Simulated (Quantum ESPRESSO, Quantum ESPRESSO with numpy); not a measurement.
## What limits the mobility in Al2O3

Aim: how strongly do carriers in Al2O3 couple to the lattice, and what mobility can be expected? The cell was relaxed beforehand at this level; its volume lies 1.4 % over that of the starting entry.

Main program and level: Quantum ESPRESSO 7.5; DFT PBEsol, scalar-relativistic, plane waves, GBRV ultrasoft pseudopotentials.

**1. Starting point**

Symmetry: R3m, No. 160, trigonal system. Conventional cell: a = 3.020 Å, b = 3.020 Å, c = 17.337 Å, α = 90.00°, β = 90.00°, γ = 120.00°. Nearest to Al lie 6 O at 1.97 to 1.99 Å. Al has 5 O at 1.74 to 1.96 Å nearest. Nearest to O lie 3 Al at 1.74 Å. Nearest to O lie 4 Al at 1.93 to 1.99 Å. Nearest to O lie 4 Al at 1.96 to 1.97 Å. Farther neighbours and most contacts between anions are not listed.

Structure file:

```cif
data_structure
_symmetry_space_group_name_H-M 'R3m:H'
_symmetry_Int_Tables_number 160
_cell_length_a 3.0202
_cell_length_b 3.0202
_cell_length_c 17.3367
_cell_angle_alpha 90.000
_cell_angle_beta 90.000
_cell_angle_gamma 120.000
_cell_volume 136.95
loop_
_atom_site_label
_atom_site_type_symbol
_atom_site_symmetry_multiplicity
_atom_site_Wyckoff_symbol
_atom_site_fract_x
_atom_site_fract_y
_atom_site_fract_z
_atom_site_occupancy
Al1 Al 3 a 0.00000 0.00000 0.19293 1
Al2 Al 3 a 0.66667 0.33333 0.02662 1
O1 O 3 a 0.00000 0.00000 0.02822 1
O2 O 3 a 0.33333 0.66667 0.24876 1
O3 O 3 a 0.66667 0.33333 0.13981 1
```

**2. Ground state**

The self-consistent density of the unstrained cell, on which its band runs build.

scf.in reads:

```
&CONTROL
  calculation = 'scf'
  prefix      = 'x'
  outdir      = './tmp'
  pseudo_dir  = './pseudo'
  tprnfor     = .true.
  tstress     = .true.
/
&SYSTEM
  ibrav       = 0
  nat         = 5
  ntyp        = 2
  ecutwfc     = 45.0
  ecutrho     = 270.0
  occupations = 'fixed'
  nbnd        = 14
/
&ELECTRONS
  conv_thr         = 1.0d-12
  mixing_beta      = 0.7
  electron_maxstep = 100
/
ATOMIC_SPECIES
 Al     26.9815  Al.upf
 O      15.9990  O.upf
CELL_PARAMETERS angstrom
     1.510075589    0.871842548    5.778912514
    -1.510075589    0.871842548    5.778912514
     0.000000000   -1.743685096    5.778912514
ATOMIC_POSITIONS crystal
 Al     0.807071171   0.807071171   0.807071171
 Al     0.306718281   0.306718281   0.306718281
 O      0.971782199   0.971782199   0.971782199
 O      0.417903233   0.417903233   0.417903233
 O      0.193524096   0.193524096   0.193524096
K_POINTS automatic
 9 9 9 0 0 0
```

Run with:

```
OMP_NUM_THREADS=1 mpirun -n 4 pw.x -nk 4 -in scf.in > scf.out
```

Output:

```text
Program PWSCF v.7.5

     This program is part of the open-source Quantum ESPRESSO suite
     for quantum simulation of materials; please cite
         "P. Giannozzi et al., J. Phys.:Condens. Matter 21 395502 (2009);
         "P. Giannozzi et al., J. Phys.:Condens. Matter 29 465901 (2017);
         "P. Giannozzi et al., J. Chem. Phys. 152 154105 (2020);
     in publications or presentations arising from this work. More details at

     Message from routine setup:
[...]
Total force =     0.000025     Total SCF correction =     0.000001

     Computing stress (Cartesian axis) and pressure

          total   stress  (Ry/bohr**3)                   (kbar)     P=       -0.20
[...]
0.00000000  -0.00000149   0.00000000            0.00       -0.22        0.00
   0.00000000   0.00000000  -0.00000115            0.00        0.00       -0.17

     Writing all to output data dir ./tmp/x.save/ :
     XML data file, charge density, pseudopotentials, collected wavefunctions

   JOB DONE.
[key lines of the parts left out:]
!    total energy              =    -110.66520203 Ry
convergence has been achieved in  14 iterations
```

The job ended after 42 s (4 MPI ranks of Arm Neoverse V1, shared host; peak memory 0.1 GiB; 2.8 min of CPU time).

This step gave:

- free energy: -1505.6768 eV
- energy per atom: -301.1354 eV
- volume per atom: 9.130 Å³
- pressure: -0.02033 GPa
- gap on the ground-state mesh: 4.050 eV

At this level the gap is 4.05 eV on the k-mesh of the self-consistent run, which can miss the band edges.

**3. Effective masses**

Central differences along 13 directions give the curvature at each extremum. Two step lengths are used, which the caption names.

bands.in reads:

```
&CONTROL
  verbosity = 'high'
  calculation = 'bands'
  prefix      = 'x'
  outdir      = './tmp'
  pseudo_dir  = './pseudo'
/
&SYSTEM
  nbnd = 23
  ibrav       = 0
  nat         = 5
  ntyp        = 2
  ecutwfc     = 45.0
  ecutrho     = 270.0
  occupations = 'fixed'
/
&ELECTRONS
  diago_full_acc = .true.
  diago_thr_init = 1.0d-9
  conv_thr         = 1.0d-12
  mixing_beta      = 0.7
  electron_maxstep = 100
/
ATOMIC_SPECIES
 Al     26.9815  Al.upf
 O      15.9990  O.upf
CELL_PARAMETERS angstrom
     1.510075589    0.871842548    5.778912514
    -1.510075589    0.871842548    5.778912514
     0.000000000   -1.743685096    5.778912514
ATOMIC_POSITIONS crystal
 Al     0.807071171   0.807071171   0.807071171
 Al     0.306718281   0.306718281   0.306718281
 O      0.971782199   0.971782199   0.971782199
 O      0.417903233   0.417903233   0.417903233
 O      0.193524096   0.193524096   0.193524096
K_POINTS crystal
 159
   0.000000000  0.000000000  0.000000000 1
   0.001922688 -0.001922688  0.000000000 1
   0.001110064  0.001110064 -0.002220129 1
   0.007357940  0.007357940  0.007357940 1
   0.002144480 -0.000574612 -0.001569868 1
   0.000574612 -0.002144480  0.001569868 1
   0.006562395  0.003843304  0.005202849 1
  -0.003843304 -0.006562395 -0.005202849 1
      [... 151 more points cut here ...]
```

Run with:

```
OMP_NUM_THREADS=1 mpirun -n 4 pw.x -nk 4 -in bands.in > bands.out
```

Output:

```text
[banner, memory and clock lines left out]
Program PWSCF v.7.5

     Atomic positions and unit cell read from directory:
     ./tmp/x.save/

     Message from routine setup:
     using ibrav=0 with symmetry is DISCOURAGED, use correct ibrav instead

     G-vector sticks info

     bravais-lattice index     =            0
     lattice parameter (alat)  =      11.4069  a.u.
     unit-cell volume          =     308.0567 (a.u.)^3
     number of atoms/cell      =            5
     number of atomic types    =            2
     number of electrons       =        24.00
[...]
k = 0.0000 0.0077-0.0000 (  1543 PWs)   bands (ev):

[...]
19.7058  21.0321  21.1300  21.1348  23.0880  23.3104  23.3105

          k =-0.0000-0.0000 0.0077 (  1547 PWs)   bands (ev):

[...]
19.7055  21.0386  21.1296  21.1296  23.0889  23.3103  23.3103

     [... levels at further points cut ...]
          k = 1.7179 0.5465-0.2185 (  1566 PWs)   bands (ev):

   -11.2723 -10.3037  -8.8420   1.4739   2.3691   2.9407   3.0953   3.6704
     5.1022   5.8932   6.3644   6.9984  14.2314  15.5672  17.4436  18.0349
    19.0193  19.9271  21.2819  21.6588  22.4724  22.9273  24.5680

     XML data file, pseudopotentials, collected wavefunctions
```

The job ended after 38 s (4 MPI ranks; peak memory 0.09 GiB; 2.5 min of CPU time).

This step gave:

```yaml
gap: 4.050 eV
least_direct_gap_at_the_extrema: 4.050 eV
```

Principal masses from central differences at 0.008 and 0.03 1/Å; none where several bands meet, where no mass tensor could be fitted or where the gap at the point is too small for a parabola; 0.04 and 0.08 1/Å away from Γ, extrapolated to zero step, since the plane-wave count jumps with k. Band extrema:

```csv
band,point,k1,k2,k3,valleys in the zone,degeneracy,E - E_VBM (eV),direct gap there (eV),m1 (m_e),m2 (m_e),m3 (m_e),DOS mass of one valley (m_e),conductivity mass (m_e),non-parabolicity (1/eV)
conduction,Γ,0,0,0,1,1,4.05,4.05,0.341,0.341,0.39,0.357,0.356,-
valence,Γ,0,0,0,1,1,0,4.05,0.369,1.63,1.63,0.994,0.762,-
valence,"(-0.66,-0.5,-0.34)",0.3373,0.5,-0.3373,6,1,-0.5212,7.207,0.907,3.47,5.36,2.56,1.9,-
```

The refined gap is 4.050 eV, within a few meV of the value on the ground-state mesh.

**4. Linear response at Γ**

The response to fields and displacements at Γ gives ε∞, the Born charges and the optical modes.

ph.in reads:

```
phonons
&INPUTPH
  prefix = 'x'
  outdir = './tmp'
  fildyn = 'g.dyn'
  tr2_ph = 1.0d-16
  epsil  = .true.
/
0.000000000 0.000000000 0.000000000
```

scf.in is that of step 2.

Run with:

```
OMP_NUM_THREADS=1 mpirun -n 4 ph.x -nk 4 -in ph.in > ph.out
```

Output:

```text
[banner, memory and clock lines left out]
Program PHONON v.7.5

     ./tmp/x.save/

     IMPORTANT: XC functional enforced from input :
     Exchange-correlation= PBESOL
                           (   1   4  10   8   0   0   0)
     Any further DFT definition will be discarded
     Please, verify this is what you really want

     G-vector sticks info

     Reading collected, re-writing distributed wavefunctions in ./tmp/

     Number and degeneracy of irreps per q-point
       N         xq(1)         xq(2)         xq(3)   N irreps
[...]
freq (   1-   2) =          1.2  [cm-1]   --> E    L_3        I+R
     freq (   3-   3) =         15.0  [cm-1]   --> A_1  L_1        I+R
     freq (   4-   5) =        223.9  [cm-1]   --> E    L_3        I+R
     freq (   6-   6) =        282.3  [cm-1]   --> A_1  L_1        I+R
     freq (   7-   8) =        404.9  [cm-1]   --> E    L_3        I+R
     freq (   9-  10) =        418.0  [cm-1]   --> E    L_3        I+R
     freq (  11-  11) =        430.7  [cm-1]   --> A_1  L_1        I+R
     freq (  12-  12) =        672.1  [cm-1]   --> A_1  L_1        I+R
     freq (  13-  13) =        682.9  [cm-1]   --> A_1  L_1        I+R
     freq (  14-  15) =        845.0  [cm-1]   --> E    L_3        I+R
```

Run time: 22 min. Hardware: 4 MPI ranks; peak memory 0.21 GiB; 87 min of CPU time.

ε∞:

```
3.36 0.00 0.00
0.00 3.36 0.00
0.00 0.00 3.23
```

Born charge (rows field, columns displacement), before the sum rule (e), principal values of the symmetric part by kind of site:

```csv
atom,atoms with these values,low,middle,high,mean
Al1,1,2.60,3.15,3.15,2.97
Al2,1,2.67,2.67,3.24,2.86
O3,1,-2.01,-2.01,-1.66,-1.89
O4,2,-2.10,-1.91,-1.91,-1.97
```

In full for O3:

```
-2.01  0.00  0.00
 0.00 -2.01  0.00
 0.00  0.00 -1.66
```

Normalised displacements of the dynamical-matrix file; no sum rule. The modes at Γ (shares of kinetic energy by element, %):

```csv
mode,frequency (cm⁻¹),symmetry,Al %,O %
1,1.2,E L_3 I+R,53,47
2,1.2,E L_3 I+R,53,47
3,15.0,A_1 L_1 I+R,53,47
4,223.9,E L_3 I+R,77,23
5,223.9,E L_3 I+R,77,23
6,282.3,A_1 L_1 I+R,42,58
7,404.9,E L_3 I+R,23,77
8,404.9,E L_3 I+R,23,77
9,418.0,E L_3 I+R,12,88
10,418.0,E L_3 I+R,12,88
11,430.7,A_1 L_1 I+R,66,34
12,672.1,A_1 L_1 I+R,37,63
13,682.9,A_1 L_1 I+R,2,98
14,845.0,E L_3 I+R,35,65
15,845.0,E L_3 I+R,35,65
```

Displacements in mode 3 (15.0 cm⁻¹), the largest set to 1:
```
Al1  0.00  0.00 -1.00
Al2  0.00  0.00 -1.00
O3   0.00  0.00 -1.00
O4   0.00  0.00 -1.00
O5   0.00  0.00 -1.00
```

Displacements in mode 15 (845.0 cm⁻¹), the largest set to 1:
```
Al1  0.00  0.00  0.00
Al2  0.56  0.00  0.00
O3  -1.00  0.00  0.00
O4   0.04  0.00  0.00
O5   0.02  0.00  0.00
```

The three lowest modes stand at up to 15 cm⁻¹ in size, where pure translations would give zero.

**5. dynmat.x**

The dynamical matrix is diagonalised with the sum rule, and the modes' dipoles give the ionic part of the static constant.

dynmat.in reads:

```
&INPUT
  fildyn = 'g.dyn'
  asr    = 'simple'
  fileig = 'dynmat.eig'
  lperm  = .true.
/
```

Run with:

```
dynmat.x -in dynmat.in > dynmat.out
```

Output:

```text
[banner, memory and clock lines left out]
Program DYNMAT v.7.5

     Reading Dynamical Matrix from file g.dyn
     ...Force constants read
     ...epsilon and Z* read
     A direction for q was not specified:TO-LO splitting will be absent

     Polarizability (A^3 units)
     multiply by 0.564324 for Clausius-Mossotti correction
         8.576819   -0.000000   -0.000000
        -0.000000    8.576819    0.000000
        -0.000000    0.000000    8.087080

     IR activities are in (D/A)^2/amu units

# mode   [cm-1]    [THz]      IR
    1     -0.00   -0.0000    0.0000
[...]
freq (    7) =      12.137079 [THz] =     404.849391 [cm-1]
[...]
freq (    8) =      12.137079 [THz] =     404.849391 [cm-1]
[...]
freq (    9) =      12.531097 [THz] =     417.992405 [cm-1]
[...]
freq (   14) =      25.331437 [THz] =     844.965783 [cm-1]
[...]
freq (   15) =      25.331437 [THz] =     844.965783 [cm-1]
[...]
(  0.000839   0.000000    -0.030567   0.000000    -0.000000   0.000000   )
 (  0.000531   0.000000    -0.019356   0.000000     0.000000   0.000000   )
 **************************************************************************
```

It took 0.47 s on 1 thread; peak memory 0.21 GiB.

Unit eigenvectors of the mass-weighted matrix after the sum rule; no LO-TO term. Modes at Γ, with each element's share of the kinetic energy:

```csv
mode,frequency (cm⁻¹),symmetry,Al %,O %
1,0.0,E L_3 I+R,53,47
2,0.0,E L_3 I+R,53,47
3,0.0,A_1 L_1 I+R,53,47
4,223.9,E L_3 I+R,77,23
5,223.9,E L_3 I+R,77,23
6,282.0,A_1 L_1 I+R,42,58
7,404.8,E L_3 I+R,23,77
8,404.8,E L_3 I+R,23,77
9,418.0,E L_3 I+R,12,88
10,418.0,E L_3 I+R,12,88
11,430.4,A_1 L_1 I+R,66,34
12,671.9,A_1 L_1 I+R,37,63
13,682.7,A_1 L_1 I+R,2,98
14,845.0,E L_3 I+R,35,65
15,845.0,E L_3 I+R,35,65
```

Displacements in mode 4 (223.9 cm⁻¹), the largest set to 1:
```
Al1  1.00  0.43  0.00
Al2 -0.88 -0.38  0.00
O3  -0.83 -0.36  0.00
O4   0.25  0.11  0.00
O5   0.37  0.16  0.00
```

Displacements in mode 11 (430.4 cm⁻¹), the largest set to 1:
```
Al1  0.00  0.00 -0.84
Al2  0.00  0.00  1.00
O3   0.00  0.00  0.89
O4   0.00  0.00 -0.51
O5   0.00  0.00 -0.66
```

Each mode apart, no LO-TO term. Infrared lines, with heights relative to the strongest:

```csv
position (cm⁻¹),lines merged,label,"IR intensity, relative"
224,2,E L_3 I+R,4.4
282,1,A_1 L_1 I+R,95
405,2,E L_3 I+R,100
418,2,E L_3 I+R,44
430,1,A_1 L_1 I+R,5.1
672,1,A_1 L_1 I+R,16
683,1,A_1 L_1 I+R,0.2
845,2,E L_3 I+R,80
```

ε₀ (ions relaxed, fixed cell):

```
10.08  0.00  0.00
 0.00 10.08  0.00
 0.00  0.00 19.13
```

The highest mode in this list at Γ, 845.0 cm⁻¹, has its largest share on O (65 % of the kinetic energy). The strongest infrared line lies at 405 cm⁻¹ (E L_3 I+R), followed by 282 (A_1 L_1 I+R) and 845 (E L_3 I+R).

**6. Zone-centre modes with the field of longitudinal waves**

dynmat.in reads:

```
&INPUT
  fildyn = 'g.dyn'
  asr    = 'simple'
  fileig = 'dynmat.eig'
  q(1)   = 1.0
  q(2)   = 0.0
  q(3)   = 0.0
/
```

Run with:

```
dynmat.x -in dynmat.in > dynmat.out
```

Output:

```text
[banner, memory and clock lines left out]
Program DYNMAT v.7.5

     Reading Dynamical Matrix from file g.dyn
     ...Force constants read
     ...epsilon and Z* read

     Polarizability (A^3 units)
     multiply by 0.564324 for Clausius-Mossotti correction
         8.576819   -0.000000   -0.000000
        -0.000000    8.576819    0.000000
        -0.000000    0.000000    8.087080

     IR activities are in (D/A)^2/amu units

# mode   [cm-1]    [THz]      IR
    1     -0.00   -0.0000    0.0000
    2     -0.00   -0.0000    0.0000
    3     -0.00   -0.0000    0.0000
[...]
freq (    6) =       8.452612 [THz] =     281.948781 [cm-1]
[...]
freq (    7) =      12.137079 [THz] =     404.849391 [cm-1]
[...]
freq (    8) =      12.407620 [THz] =     413.873640 [cm-1]
[...]
freq (   14) =      25.331437 [THz] =     844.965783 [cm-1]
[...]
freq (   15) =      29.182001 [THz] =     973.406791 [cm-1]
[...]
(  0.191468   0.000000     0.000000   0.000000     0.000000   0.000000   )
 (  0.201967   0.000000    -0.000000   0.000000    -0.000000   0.000000   )
 **************************************************************************
```

The job ended after 0.46 s (1 thread; peak memory 0.21 GiB).

**7. Zone-centre modes with the field of longitudinal waves**

dynmat.in reads:

```
&INPUT
  fildyn = 'g.dyn'
  asr    = 'simple'
  fileig = 'dynmat.eig'
  q(1)   = 0.0
  q(2)   = 0.0
  q(3)   = 1.0
/
```

Run with:

```
dynmat.x -in dynmat.in > dynmat.out
```

Output:

```text
[banner, memory and clock lines left out]
Program DYNMAT v.7.5

     Reading Dynamical Matrix from file g.dyn
     ...Force constants read
     ...epsilon and Z* read

     Polarizability (A^3 units)
     multiply by 0.564324 for Clausius-Mossotti correction
         8.576819   -0.000000   -0.000000
        -0.000000    8.576819    0.000000
        -0.000000    0.000000    8.087080

     IR activities are in (D/A)^2/amu units

# mode   [cm-1]    [THz]      IR
    1     -0.00   -0.0000    0.0000
    2     -0.00   -0.0000    0.0000
    3     -0.00   -0.0000    0.0000
[...]
freq (    6) =      12.137079 [THz] =     404.849391 [cm-1]
[...]
freq (    7) =      12.137079 [THz] =     404.849391 [cm-1]
[...]
freq (    8) =      12.531097 [THz] =     417.992405 [cm-1]
[...]
freq (   14) =      25.331437 [THz] =     844.965783 [cm-1]
[...]
freq (   15) =      25.331437 [THz] =     844.965783 [cm-1]
[...]
(  0.008896   0.000000    -0.029256   0.000000    -0.000000   0.000000   )
 (  0.005633   0.000000    -0.018525   0.000000     0.000000   0.000000   )
 **************************************************************************
```

Run time: 0.47 s. Hardware: 1 thread; peak memory 0.21 GiB.

**8. Polaron and mobility models**

The masses and dielectric data now enter closed formulas: Feynman's polaron for polar coupling.

This step: DFT PBEsol, scalar-relativistic, plane waves, GBRV ultrasoft pseudopotentials (Quantum ESPRESSO with numpy post-processing).

This step gave:

| Quantity | Value |
| --- | --- |
| electron hydrogenic level | 28.2 meV, effective-mass donor or acceptor, conductivity mass and static constant |
| electron bohr radius | 19.5 Å |
| hole hydrogenic level | 60.5 meV, effective-mass donor or acceptor, conductivity mass and static constant |
| hole bohr radius | 9.09 Å |
| Fröhlich estimate of the gap shift | -409 meV, zero-point, weak-coupling estimate |
| Wannier exciton binding | 300, 19.3 meV, with eps_inf and with eps_static |

Isotropic Froehlich model, one effective LO mode; binding, v, w, mass and radius near 0 K, while the mobility takes v and w at 300 K. Polarons, by row:

```csv
carrier,Froehlich alpha,alpha hw (meV),Feynman binding energy (meV),v,w,model mass v²/w² (band masses),radius (Å),Hellwarth mobility at 300 K (cm²/Vs)
electron,1.6,153,158,3.14,2.73,1.32,20.9,102
hole,2.68,256,267,3.32,2.56,1.68,9.47,21.6
```

Polar modes alone. The electron mobility, Hellwarth polaron by temperature:

```csv
temperature (K),"electron mobility, Hellwarth polaron (cm²/Vs)"
100,64200
150,2300
200,465
300,102
400,49.4
500,32.6
700,20.5
```

Polar modes alone. The hole mobility, Hellwarth polaron by temperature:

```csv
temperature (K),"hole mobility, Hellwarth polaron (cm²/Vs)"
100,13800
150,493
200,99.4
300,21.6
400,10.5
500,6.95
700,4.44
```

Formulas: α = (e²/4πε₀ħ)(1/ε∞ − 1/ε₀)√(m/2ħω) with the density-of-states mass of one valley; Feynman's variational v and w at temperature (Ōsaka), with Hellwarth's mobility on the conductivity mass; acoustic rate ∝ D² kT g(E)/C; Brooks–Herring impurities; elastic rates added at each energy, and the polar term solved with its in-scattering on Rode's ladder of energies E ± ħω; hydrogenic level 13.6 eV · m/ε₀² on the conductivity mass.

The models took:

| Property | Result |
| --- | --- |
| masses from | DFT PBEsol, scalar-relativistic, plane waves, GBRV ultrasoft pseudopotentials  |
| coupling from | DFT PBEsol, scalar-relativistic, plane waves, GBRV ultrasoft pseudopotentials  |
| ε∞ | 3.316  |
| ε static | 13.1  |
| LO energy | 95.66 meV, effective (Hellwarth-Biaggio B) |
| electron DOS mass | 0.357 m_e, one valley and band |
| electron conductivity mass | 0.356 m_e |
| electron valleys or bands | 1  |
| hole DOS mass | 0.994 m_e, one valley and band |
| hole conductivity mass | 0.762 m_e |
| hole valleys or bands | 1  |

**9. What came out**

- electron polaron: α = 1.6, binding 158 meV, Hellwarth mobility (polar modes) 102 cm²/Vs at 300 K
- hole polaron: α = 2.68, binding 267 meV, Hellwarth mobility (polar modes) 21.6 cm²/Vs at 300 K
- electron hydrogenic level: 28.2 meV, effective-mass donor or acceptor, conductivity mass and static constant
- electron bohr radius: 19.5 Å
- hole hydrogenic level: 60.5 meV, effective-mass donor or acceptor, conductivity mass and static constant
- hole bohr radius: 9.09 Å
- Fröhlich estimate of the gap shift: -409 meV, zero-point, weak-coupling estimate
- Wannier exciton binding: 300, 19.3 meV, with eps_inf and with eps_static

**Reading.** Both carriers couple with intermediate strength, and form large polarons of raised mass. No relaxation-time mobility is given for the electron: no elastic constants were obtained for the acoustic part. No relaxation-time mobility is given for the hole: no elastic constants were obtained for the acoustic part. The continuum model cannot tell whether a carrier traps itself on a few atoms, as holes do in many halides and oxides. The masses differ strongly by direction, which one averaged mobility hides. These are closed-form models on parabolic, isotropic bands, good for trends. They leave out intervalley, optical deformation and piezoelectric scattering, so where polar coupling is weak the mobilities can be several times too high, for holes up to ten times. Semilocal functionals usually give gaps that are too small, and light masses that are too light along with them.

[Launcher and loader lines and one remark on files are left out of these logs.]

[Logs are printed without paths, hosts, clocks, repeated set-up lines and the standing remarks that a program may print on its own settings, such as how far it seeks lower states.]

[Hosts, paths, dates, database ids (printed as entryN), source tags and the programs' standing remarks are cut or masked in the printed files.]
